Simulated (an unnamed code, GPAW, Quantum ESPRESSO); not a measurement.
# Angle-resolved view of monolayer ZrHBr, part 2 of 6

Aim: the bands that angle-resolved photoemission would see on monolayer ZrHBr, and the vacuum level.

unnamed code, Quantum ESPRESSO 7.5 and GPAW 26.7.0; DFT, LDA, plane-wave PAW, default files, scalar-relativistic (the session's first sound run).

So far. Step 2 (The crystal that the slab is cut from): At the Fermi level the DOS is 1.80 states/eV a cell, and on the broadened curves Zr 4d holds 89 % of the total there.

### Step 4. Bands by layer

The main run: bands along the zone's path, the projected DOS and the planar potential.

Contents of input.yaml:

```yaml
crystal:
  lattice:
    - [3.4509752348, -3.0e-10, 0.0]
    - [-1.7254876172, 2.9886322213, 0.0]
    - [0.0, 0.0, 21.775042781]
  atoms:
    - { symbol: Br, position: [0.6666666667, 0.3333333333, 0.6478973799] }
    - { symbol: Zr, position: [0.3333333333, 0.6666666667, 0.5640838871] }
    - { symbol: H, position: [0.6666666667, 0.3333333333, 0.5272228849] }
    - { symbol: H, position: [0.3333333333, 0.6666666667, 0.4727771151] }
    - { symbol: Zr, position: [0.6666666667, 0.3333333333, 0.4359161129] }
    - { symbol: Br, position: [0.3333333333, 0.6666666667, 0.3521026201] }
kpoints:
  mp_grid: { grid: [12, 12, 1] }
scf:
  occupations: { method: fermi_dirac, width: 0.05 }
  n_extra_bands: 8
hamiltonian:
  xc: lda
  pseudopotentials: { kind: paw }
output:
  forces: true
  write_potential: true
  volumetric_format: []
  efg: { contact_densities: true }
  dos:
    projected: true
    de: 0.05
    e_range: [-30, 12]
    method: { smearing: { sigma: 0.15, scheme: gaussian } }
  eigenstates:
    kpoints:
      - [0.33333333, 0.33333333, 0.0]
      - [0.31666667, 0.31666667, 0.0]
      - [0.3, 0.3, 0.0]
      - [0.28333333, 0.28333333, 0.0]
      - [0.26666667, 0.26666667, 0.0]
      - [0.25, 0.25, 0.0]
      # [... 40 more points ...]
      - [0.36666667, 0.26666667, 0.0]
      - [0.35, 0.3, 0.0]
    e_range: [-8.0, 4.0]
    unfold:
      supercell_matrix: [[1, 0, 0], [0, 1, 0], [0, 0, 1]]
      layers:
        axis: 3
        edges: [0.168406, 0.448396, 0.448496, 0.551504, 0.551604, 0.831594]
```

Started as:

```bash
dft run input.yaml --threads 8 --pin off --max-ram 14336MiB --backend cpu --events-out ev --progress --plain --runs-dir out
```

Numbers of over 12 decimals in the logs are rounded to 6 here.

Log:

```text
[...]
Crystal: 6 atoms, lattice volume = 224.581 Å³
Basis set: ecut = 420 eV, 4357 PW (Γ)
Bands: 28, of which v1, the nominal top of the filled ones, is band 20 counted from 1 (19 counted from 0)
Symmetry: 12 space group operations
[...]
k-points: 19 of 144
[...]
SCF iter   1: F=—  HF=-13579.458654 eV  |F-HF|=—  |Δ(HF+E_count)|=         —  Δρ=6.68e-3  dr2=1.29e-1  ethr=1.77e-3  ⟨swp⟩=8.6  Hψ=3076  notcnv=0  defer=2
[...]
SCF iter   7: F=-13579.423060 eV  HF=-13579.423060 eV  |F-HF|=1.19e-8  |Δ(HF+E_count)|=   5.40e-7  Δρ=3.58e-6  dr2=2.31e-8  ethr=2.50e-10  ⟨swp⟩=17.8  Hψ=5026  notcnv=0
SCF 1 converged in 7 iterations: F = -13579.423060 eV  dr2 = 2.31e-8
[...]
SCF converged after 7 iterations
Free energy (F): -13579.423060 eV
[...]
Internal energy: -13579.405820 eV  (E = F + TS)
E sigma→0 (E₀):  -13579.414440 eV
Entropy (-TS):   -0.017240 eV (-2.873 meV/atom)
Fermi energy:    2.586475 eV
[...]
--- Forces (eV/Å), atoms counted from 1 ---
  atom   1  Br    -0.00000000    -0.00000000     0.11251570
  atom   2  Zr    -0.00000000    -0.00000000     0.08125197
  atom   3  H     -0.00000000    -0.00000000     0.00897825
  atom   4  H      0.00000000     0.00000000    -0.00897825
  atom   5  Zr     0.00000000     0.00000000    -0.08125197
  atom   6  Br     0.00000000     0.00000000    -0.11251570
  max |Σ_I F_I| component: 8.67e-18 eV/Å
[...]
atom   1  Br V_zz =    +0.744729   η = 0.0000   by run symmetry: allowed
            electrostatic potential = -4901.991169 V   contact ρ = 291865.258061 e/Å³
  atom   2  Zr V_zz =    -0.203105   η = 0.0000   by run symmetry: allowed
            electrostatic potential = -5915.642122 V   contact ρ = 488364.202943 e/Å³
  atom   3  H  V_zz =    +0.359222   η = 0.0000   by run symmetry: allowed
            electrostatic potential = -36.122515 V   contact ρ = 2.754368 e/Å³
  atom   4  H  V_zz =    +0.359222   η = 0.0000   by run symmetry: allowed
            electrostatic potential = -36.122515 V   contact ρ = 2.754368 e/Å³
  atom   5  Zr V_zz =    -0.203105   η = 0.0000   by run symmetry: allowed
            electrostatic potential = -5915.642122 V   contact ρ = 488364.202943 e/Å³
  atom   6  Br V_zz =    +0.744729   η = 0.0000   by run symmetry: allowed
            electrostatic potential = -4901.991169 V   contact ρ = 291865.258061 e/Å³
--- Band table (eV; the first three rows and the last of 19) ---
  k-point 0: bands = [... 16 lower, -1.0025, -1.0025, 1.8132, 2.5772, 2.5772, 3.0913, 3.0913, 4.7047, ... 4 higher]
  k-point 1: bands = [... 16 lower, -1.1004, -1.0580, 1.8070, 2.3614, 2.6074, 2.9778, 3.2002, 4.5283, ... 4 higher]
  k-point 2: bands = [... 16 lower, -1.2312, -1.2127, 1.6316, 1.9625, 2.7490, 2.9662, 3.5260, 4.3587, ... 4 higher]
  k-point 18: bands = [... 16 lower, -2.2133, -2.2133, 0.7070, 2.9215, 3.1538, 4.7852, 4.7852, 4.8305, ... 4 higher]
```

Wall time 3.2 s (8 threads of AMD EPYC 7B13 (Zen 3), shared host); peak memory 0.83 GiB.

Numbers from this step:

| Property | Result |
| --- | --- |
| free energy | -13579.4231 eV |
| energy at zero smearing | -13579.4144 eV |
| Fermi energy | 2.586 eV |
| share of occupied states in no projected shell | 0.0067 of the occupied states in the window |
| DOS at the Fermi level | 1.996 states/eV/cell |

A(k,E), total over k along the path and E. Zero: Fermi level.

Ten even steps from '_' (0.0 eV⁻¹) to '@' (7.7 eV⁻¹), each cell a mean:
```
**==--..__..--++++**##%%@@%%##**++++==--==::....::--++++++##
__::::..::..__::::----::....::--::::======--....________..__
______::::::--::__________________::..::..__________________
____________..--==--..______..::::..::..::::::::::..________
==--::::::..______::--++==++----====::..__________..::::--==
____::..____..::::::--========::..__________________..::..__
______..::::::::::::........::--::______________..::..______
______________..::::..........::::--::::::........__________
__________::::..__________________..::::..__________________
::::::::..________________________________......::::::::::::
____________________________________________________________
____________________________________________________________
______________________..::..________________________________
______________::==++%%@@@@@@%%++====::______________________
________..--++====**==::....--**==--++++++======--__________
==========--------..____....____----::----------++##++======
____..--==::..::::::::......::::::::____..::..::::--++::____
==++==::....----__________________----________________--====
------::--==::______________________..--::----============--
##**++==--::::::..______________..::::::==--..______..--==##
____..::::..______..::::::::::::..________..::::::::--::..__
__________..::..____________________::::::::::::::::..______
```
Columns: k along the path (Å⁻¹) from 0 to 2.87; rows upwards: E (eV) from -7.7 to 2.44.

A(k,E), top over k along the path and E. Zero: Fermi level.

Ten even steps from '0' (0.01 eV⁻¹) to '9' (3.54 eV⁻¹), each cell a mean:
```
532101334456765433333211123445
011111012221012222333211000000
000112210000000002110000000000
000000123210001111111111100000
332111000124333232100000001123
002100111123332100000000000200
000021111110001210000000121000
000000001111111112121111100000
000001110000000000110000000000
011000000000000000000111111110
000000000000000000000000000000
000000000000000000000000000000
000000000001210000000000000000
000000025589998554200000000000
000013433531113532455544300000
333333233100000032222223464333
001342122211111222001111125200
454201330000000003300000000344
332234200000000000132223333333
654432111000000012124310001246
001110000121111100000122222210
000000100000000000111111111000
```
Columns: k along the path (Å⁻¹) from 0 to 2.87; rows upwards: E (eV) from -7.7 to 2.44.

A(k,E), middle over k along the path and E. Zero: Fermi level.

Ten even steps from '0' (0.01 eV⁻¹) to '9' (2.50 eV⁻¹), each cell a mean:
```
644201344678987544333211234556
011121012221112222333211000000
000122310000000002110000000000
000000234210001111223334320000
322222000234343344310000012223
001100222345554210000000000100
000011222211112320000000111000
000000012211111223111111000000
000012210000000001222111100000
444320000000000000001222233444
000000000000000000000000000000
000000000000000000000000000000
000000000000000000000000000000
000000000011111000000000000000
000011223321112333310000000000
444432220000000011233322233444
000011000111111100001222221000
110000000000000000000000000011
122110000000000000001234555531
643211121000000012112210000136
002331000121111100000000001210
000002420000000001443221211000
```
Columns: k along the path (Å⁻¹) from 0 to 2.87; rows upwards: E (eV) from -7.7 to 2.44.

Peaks of A(k,E) at the labelled points: for each region the eleven nearest the zero at most, each over 6 % of that point's highest, and the highest may be left out; weight and spread sum the levels within three half widths or 0.3 eV, so near peaks share levels. Peaks of the spectral function, the first 40 of 65 rows:

```csv
point,weight on,E (eV),A (1/eV),weight near the peak,rms spread of levels (eV)
K,total,-6.54,13.82,4,0.086
K,total,-6.38,11.06,4,0.086
K,total,-5.8,12.92,2,0
K,total,-4.8,12.79,2,0
K,total,-1.88,6.385,1,0
K,total,0.34,6.623,2,0.116
K,total,0.56,6.562,2,0.116
K,total,2.2,16.42,3,0.021
K,top,-6.54,4.396,1.573,0.084
K,top,-6.38,5.158,1.573,0.084
K,top,-5.8,5.652,0.876,0
K,top,-4.8,4.488,0.701,0
K,top,-1.88,1.18,0.184,0
K,top,0.34,2.602,0.764,0.116
K,top,0.56,2.43,0.764,0.116
K,top,2.2,5.847,1.062,0.021
K,middle,-6.54,5.023,0.853,0.042
K,middle,-5.8,1.609,0.247,0
K,middle,-4.8,3.813,0.597,0
K,middle,-1.88,4.02,0.631,0
K,middle,0.34,1.409,0.47,0.115
K,middle,0.56,1.695,0.47,0.115
K,middle,2.2,4.708,0.874,0.022
Γ,total,-7.16,6.37,1,0
Γ,total,-4.98,6.295,1,0
Γ,total,-4.06,6.709,1,0
Γ,total,-3.62,20.24,4,0.026
Γ,total,-0.78,6.344,1,0
Γ,total,0,12.48,2,0
Γ,total,0.5,12.78,2,0
Γ,total,2.12,14.96,4,0.056
Γ,total,2.22,14.74,4,0.056
Γ,top,-7.16,2.354,0.37,0
Γ,top,-4.98,2.34,0.371,0
Γ,top,-4.06,2.146,0.311,0
Γ,top,-3.62,9.782,1.937,0.026
Γ,top,-0.78,2.275,0.359,0
Γ,top,0,3.919,0.626,0
Γ,top,0.5,4.701,0.737,0
Γ,top,2.12,5.121,1.332,0.056
```

The DOS has structure finer than the step of the table below, so its rows give means over 2 eV, whole bins alone (the curve runs from -29.8 to 2.23 eV). Peaks (eV: height): total -27.5: 22.3, -16.9: 7.22, -6.5: 5.74, -4.7: 7.19; Br 4p -6.5: 3.23, -4.7: 4.59; Zr 4d -4.8: 1.44, -1.8: 2.96, -0.8: 3.42, 0.4: 3.45; H 1s -27.8: 0.307, -7.5: 0.761, -6.4: 1.01, -4.7: 1.02; Zr 5s -17.3: 0.357, -7.5: 0.471, -1.7: 0.312, -0.8: 0.136.

* holds the states left over by the projection beside any projected weight of its own. Table of DOS by E, zero at the Fermi level; means over each step; 7 of 8 lines; values in states/eV/cell:

```csv
E (eV),total,Br 4p,Zr 4d,H 1s,Zr 5s,Zr 5p*,Br 4s
-28,5.99,0.0314,0.0209,0.0492,0.0157,0,0.0123
-26,0.00631,1.1e-5,8.2e-6,1.5e-6,3.0e-6,0,0
-24,0,0,0,0,0,0,0
-22,0,0,0,0,0,0,0
-20,0,0,0,0,0,0,0
-18,0.833,0.00591,0.0355,0.00103,0.0881,0.0103,0.691
-16,1.17,0.00484,0.0860,0.00229,0.0289,0.0115,1.03
-14,0,0,0,0,0,0,0
-12,0,0,0,0,0,0,0
-10,0,0,0,0,0,0,0
-8,0.986,0.307,0.162,0.285,0.188,0.0210,0.0221
-6,3.65,2.33,0.671,0.433,0.107,0.0726,0.0367
-4,3.37,2.37,0.593,0.330,0.0144,0.0429,0.0182
-2,0.913,0.0676,0.715,0.00802,0.0702,0.0481,0.00433
0,2.49,0.191,2.15,0.0185,0.0432,0.0891,0.00122
```

Simulated valence spectra by photon energy, shown to 13 eV, since a deeper line would dwarf them at some energies; the 100 % can be that line's tail at the edge; this run's widths, added to any smearing of the DOS itself: Gaussian 0.2 eV, Lorentzian 0.05 eV plus 0.05 an eV of depth. Table of intensity by binding energy, zero at the Fermi level; values in % of the maximum within 13 eV:

```csv
binding energy (eV),21.2 eV,40.8 eV,100 eV,1486.7 eV,8047.8 eV
-1.0,0.747,0.977,0.719,0.813,0.865
-0.5,1.30,1.64,1.04,1.16,1.05
0.0,20.9,25.3,10.6,11.9,4.80
0.5,49.6,59.8,25.2,28.1,11.5
1.0,39.9,48.1,20.7,23.0,10.2
1.5,39.7,47.7,22.2,24.3,13.6
2.0,23.5,28.1,13.5,14.8,8.48
2.5,3.85,4.35,3.37,3.56,3.35
3.0,4.85,5.10,4.90,5.09,5.21
3.5,18.6,18.3,19.3,20.0,20.3
4.0,60.1,58.6,62.1,63.8,64.3
4.5,96.9,96.1,97.8,98.3,98.5
5.0,81.4,81.9,81.3,81.6,82.2
5.5,48.0,47.5,50.5,51.4,53.8
6.0,58.7,59.2,60.1,58.8,61.2
6.5,68.1,69.5,66.6,65.2,65.4
7.0,41.5,42.8,41.7,40.3,42.7
7.5,24.5,26.5,25.1,22.4,26.2
8.0,9.45,10.6,11.3,9.41,13.2
8.5,4.18,4.85,5.47,4.72,6.90
9.0,2.01,2.49,2.76,2.64,3.70
9.5,1.29,1.75,2.00,2.01,2.93
10.0,0.932,1.40,1.69,1.73,2.68
10.5,0.713,1.20,1.56,1.61,2.64
11.0,0.567,1.09,1.52,1.57,2.72
11.5,-,1.03,1.56,1.59,2.92
12.0,-,1.00,1.67,1.67,3.23
12.5,-,1.01,1.87,1.82,3.68
```

Maxima picked by a test of local sharpness, so broad peaks and shoulders can be missing; peaks within 0.45 eV of a curve's cut are left out. Valence peaks, by row:

```csv
photon energy (eV),binding energy (eV),height (% of the maximum within 13 eV),main shell,its share (%)
21.2,6.4,70.15,Br 4p,59.89
21.2,4.65,100,Br 4p,65.7
21.2,1.7,59.2,Zr 4d,91.45
21.2,0.75,74.3,Zr 4d,94.95
40.8,27.55,203.1,Zr 4p,99.27
40.8,16.9,15.51,Br 4s,59.84
40.8,6.4,71.63,Br 4p,51.91
40.8,4.65,100,Br 4p,58.15
40.8,1.7,70.99,Zr 4d,92.77
40.8,0.75,89.59,Zr 4d,95.79
100,27.55,137.2,Zr 4p,98.65
100,16.95,97.86,Br 4s,96.29
100,6.4,68.5,Br 4p,73.91
100,4.6,100,Br 4p,79.92
100,1.7,33.23,Zr 4d,74.66
100,0.75,37.81,Zr 4d,85.51
1487,27.55,281.4,Zr 4p,99.51
1487,16.95,67.49,Br 4s,93.41
1487,6.4,66.8,Br 4p,79.25
1487,4.6,100,Br 4p,83.56
1487,1.7,36.33,Zr 4d,77.51
1487,0.75,42.04,Zr 4d,87.27
8048,27.55,402.5,Zr 4p,99.42
8048,16.95,193.4,Br 4s,97.34
8048,6.4,66.81,Br 4p,86
8048,4.6,100,Br 4p,90.7
8048,1.7,20.17,Zr 4d,36.63
8048,0.75,17.24,Zr 4d,55.86
```

The planar mean, electrostatic potential oscillates, so the rows of the table below give means over windows of 1 Å about each position, cut where the curve ends. Its maxima inside the range that stand out by 2 % of the span (Å: eV): 8.6: -4.48, 10.9: 0.206, 13.2: -4.48. Its minima: 7.7: -13.5, 9.4: -15.9, 12.3: -15.9, 14.1: -13.5.

From the Fermi level. Table of planar mean, electrostatic potential by z; means over each step:

```csv
z (Å),"planar mean, electrostatic potential (eV)"
0,3.75
1,3.75
2,3.75
3,3.75
4,3.75
5,3.73
6,3.34
7,-4.00
8,-10.2
9,-10.4
10,-10.3
11,-1.70
12,-12.8
13,-8.13
14,-11.4
15,-0.876
16,3.55
17,3.74
18,3.75
19,3.75
20,3.75
21,3.75
```

Shapes are the site's partial DOS without matrix elements, which overweights lines from ligand s bands. The intensity by emission energy less the core level's binding energy, zero at the Fermi level; read off at these points; values in % of the unpolarised maximum:

```csv
emission energy less the core level's binding energy (eV),Br K-beta valence,"Br K-beta valence, E along x","Br K-beta valence, E along y","Br K-beta valence, E along z",Br L3-N1,Zr L-beta2
-29.0,0.909,0.848,0.848,1.03,0.971,0.804
-28.0,1.13,1.05,1.05,1.30,1.37,1.19
-27.0,1.15,1.08,1.08,1.30,1.45,1.19
-26.0,1.02,0.979,0.979,1.11,1.43,0.885
-25.0,0.946,0.919,0.919,1.000,1.65,0.745
-24.0,0.944,0.927,0.927,0.978,2.06,0.731
-23.0,0.995,0.984,0.984,1.02,2.74,0.792
-22.0,1.08,1.08,1.08,1.10,3.88,0.920
-21.0,1.21,1.21,1.21,1.21,5.93,1.14
-20.0,1.38,1.39,1.39,1.36,10.1,1.55
-19.0,1.61,1.63,1.63,1.57,20.6,2.42
-18.0,1.93,1.98,1.98,1.84,52.1,4.48
-17.0,2.29,2.35,2.35,2.17,99.7,7.19
-16.0,2.63,2.66,2.66,2.56,55.1,5.36
-15.0,3.09,3.09,3.09,3.07,21.4,3.32
-14.0,3.78,3.77,3.77,3.80,10.5,2.73
-13.0,4.81,4.78,4.78,4.87,6.11,2.80
-12.0,6.38,6.33,6.33,6.48,4.02,3.31
-11.0,8.91,8.83,8.83,9.07,2.91,4.33
-10.0,13.3,13.2,13.2,13.6,2.32,6.32
-9.0,21.8,21.6,21.6,22.3,2.28,10.8
-8.0,38.8,38.7,38.7,38.8,3.00,22.3
-7.0,65.7,65.9,65.9,65.5,3.32,42.7
-6.0,89.0,86.9,86.9,93.1,3.73,53.9
-5.0,99.9,96.7,96.7,106,3.63,61.3
-4.8,99.6,97.2,97.2,105,3.46,62.0
-4.0,83.9,86.1,86.1,79.6,2.00,51.6
-3.0,48.8,51.2,51.2,44.0,1.06,40.6
-2.0,27.8,28.0,28.0,27.5,1.02,71.6
-1.0,18.0,17.3,17.3,19.3,0.774,99.4
0.0,11.9,11.4,11.4,12.8,0.528,66.6
1.0,7.93,7.72,7.72,8.32,0.405,24.4
```

Recipe: projected DOS times atomic cross section and asymmetry factor (unpolarised light, 54.7° from the beam), occupied states only, Fermi edge at 77 K, a Lorentzian width of 0.05 eV growing by 0.05 eV per eV of binding energy, and a resolution of 0.2 eV. Each atom is damped by exp[−depth/(λ cos θ)], θ = 60° from the normal, λ from the universal curve. Curves are cut 10 eV under the photon energy, above any shell that the free atom's threshold puts out of reach, or at the lower edge of the window: 11.2 eV at 21.2 eV, 29.8 eV at 40.8 eV, 29.8 eV at 100 eV, 29.8 eV at 1486.7 eV and 29.8 eV at 8047.8 eV. A star in tables and legends marks shells that hold the states left over by the projection (0.7 % of the filled ones), a stand-in for orbitals that the files don't project on. Matrix elements of the solid and inelastic losses aren't modelled, nor non-dipole terms, which matter above 3 keV.

How the area divides among the shells (%):

```csv
shell,21.2 eV,40.8 eV,100 eV,1486.7 eV,8047.8 eV
Br 4s,0.0,2.0,21.7,10.9,22.6
Br 4p,49.5,18.7,27.6,21.6,16.3
Zr 4p,0.0,52.0,37.7,58.4,58.1
Zr 4d,45.3,24.4,10.0,8.5,1.5
H 1s,5.1,2.6,2.0,0.0,0.0
```

Regions along c: top from 12.0 to 18.1 Å, middle from 9.8 to 12.0 Å. The top region's edge passes close to a layer, so the weights are only a guide.

States with weight above 0.08 nearest the zero at K of the zone, within the window kept, -7.9 to 2.5 eV (levels that the program groups as degenerate share a row):

```csv
E (eV),"weight, total","weight, top","weight, middle"
-6.55,2.00,0.60,0.79
-6.41,1.00,0.48,0.04
-6.35,1.00,0.49,0.02
-5.80,2.00,0.88,0.25
-4.80,2.00,0.70,0.60
-1.88,1.00,0.18,0.63
0.34,1.00,0.39,0.21
0.57,1.00,0.37,0.26
2.20,2.00,0.72,0.55
2.24,1.00,0.34,0.32
```

States with weight above 0.08 nearest the zero at Γ of the zone, within the window kept, -7.9 to 2.5 eV (levels that the program groups as degenerate share a row):

```csv
E (eV),"weight, total","weight, top","weight, middle"
-7.16,1.00,0.37,0.26
-4.97,1.00,0.37,0.26
-4.06,1.00,0.31,0.38
-3.64,2.00,0.96,0.07
-3.59,2.00,0.97,0.05
-0.77,1.00,0.36,0.28
-0.01,2.00,0.63,0.74
0.51,2.00,0.74,0.52
2.12,2.00,0.69,0.62
2.23,2.00,0.64,0.72
```

States with weight above 0.08 nearest the zero at M of the zone, within the window kept, -7.9 to 2.5 eV (levels that the program groups as degenerate share a row):

```csv
E (eV),"weight, total","weight, top","weight, middle"
-6.26,1.00,0.36,0.27
-6.23,1.00,0.29,0.41
-5.03,1.00,0.31,0.39
-4.75,1.00,0.36,0.28
-4.42,1.00,0.48,0.04
-4.35,1.00,0.49,0.03
-1.72,1.00,0.27,0.46
-0.82,1.00,0.39,0.23
0.85,1.00,0.23,0.55
2.02,1.00,0.36,0.28
```

The largest force component on a free atom is 0.113 eV/Å. The relaxation held a dispersion term that this run leaves out, so the two needn't agree; the term doesn't enter the levels. At the Fermi level the DOS is 2.00 states/eV a cell, and on the broadened curves Zr 4d holds 92 % of the total there.

(Part 2 of 6 ends here.)

[Logs are printed without paths, hosts, clocks, repeated set-up lines and the standing remarks that a program may print on its own settings, such as how far it seeks lower states.]

[Hosts, paths, dates, database ids (printed as entryN), source tags and the programs' standing remarks are cut or masked in the printed files.]

[Maps of the electrostatic potential energy from the unnamed code leave out the sawtooth potential of an applied field or a dipole correction, so their vacuum need not be flat; work functions include it.]
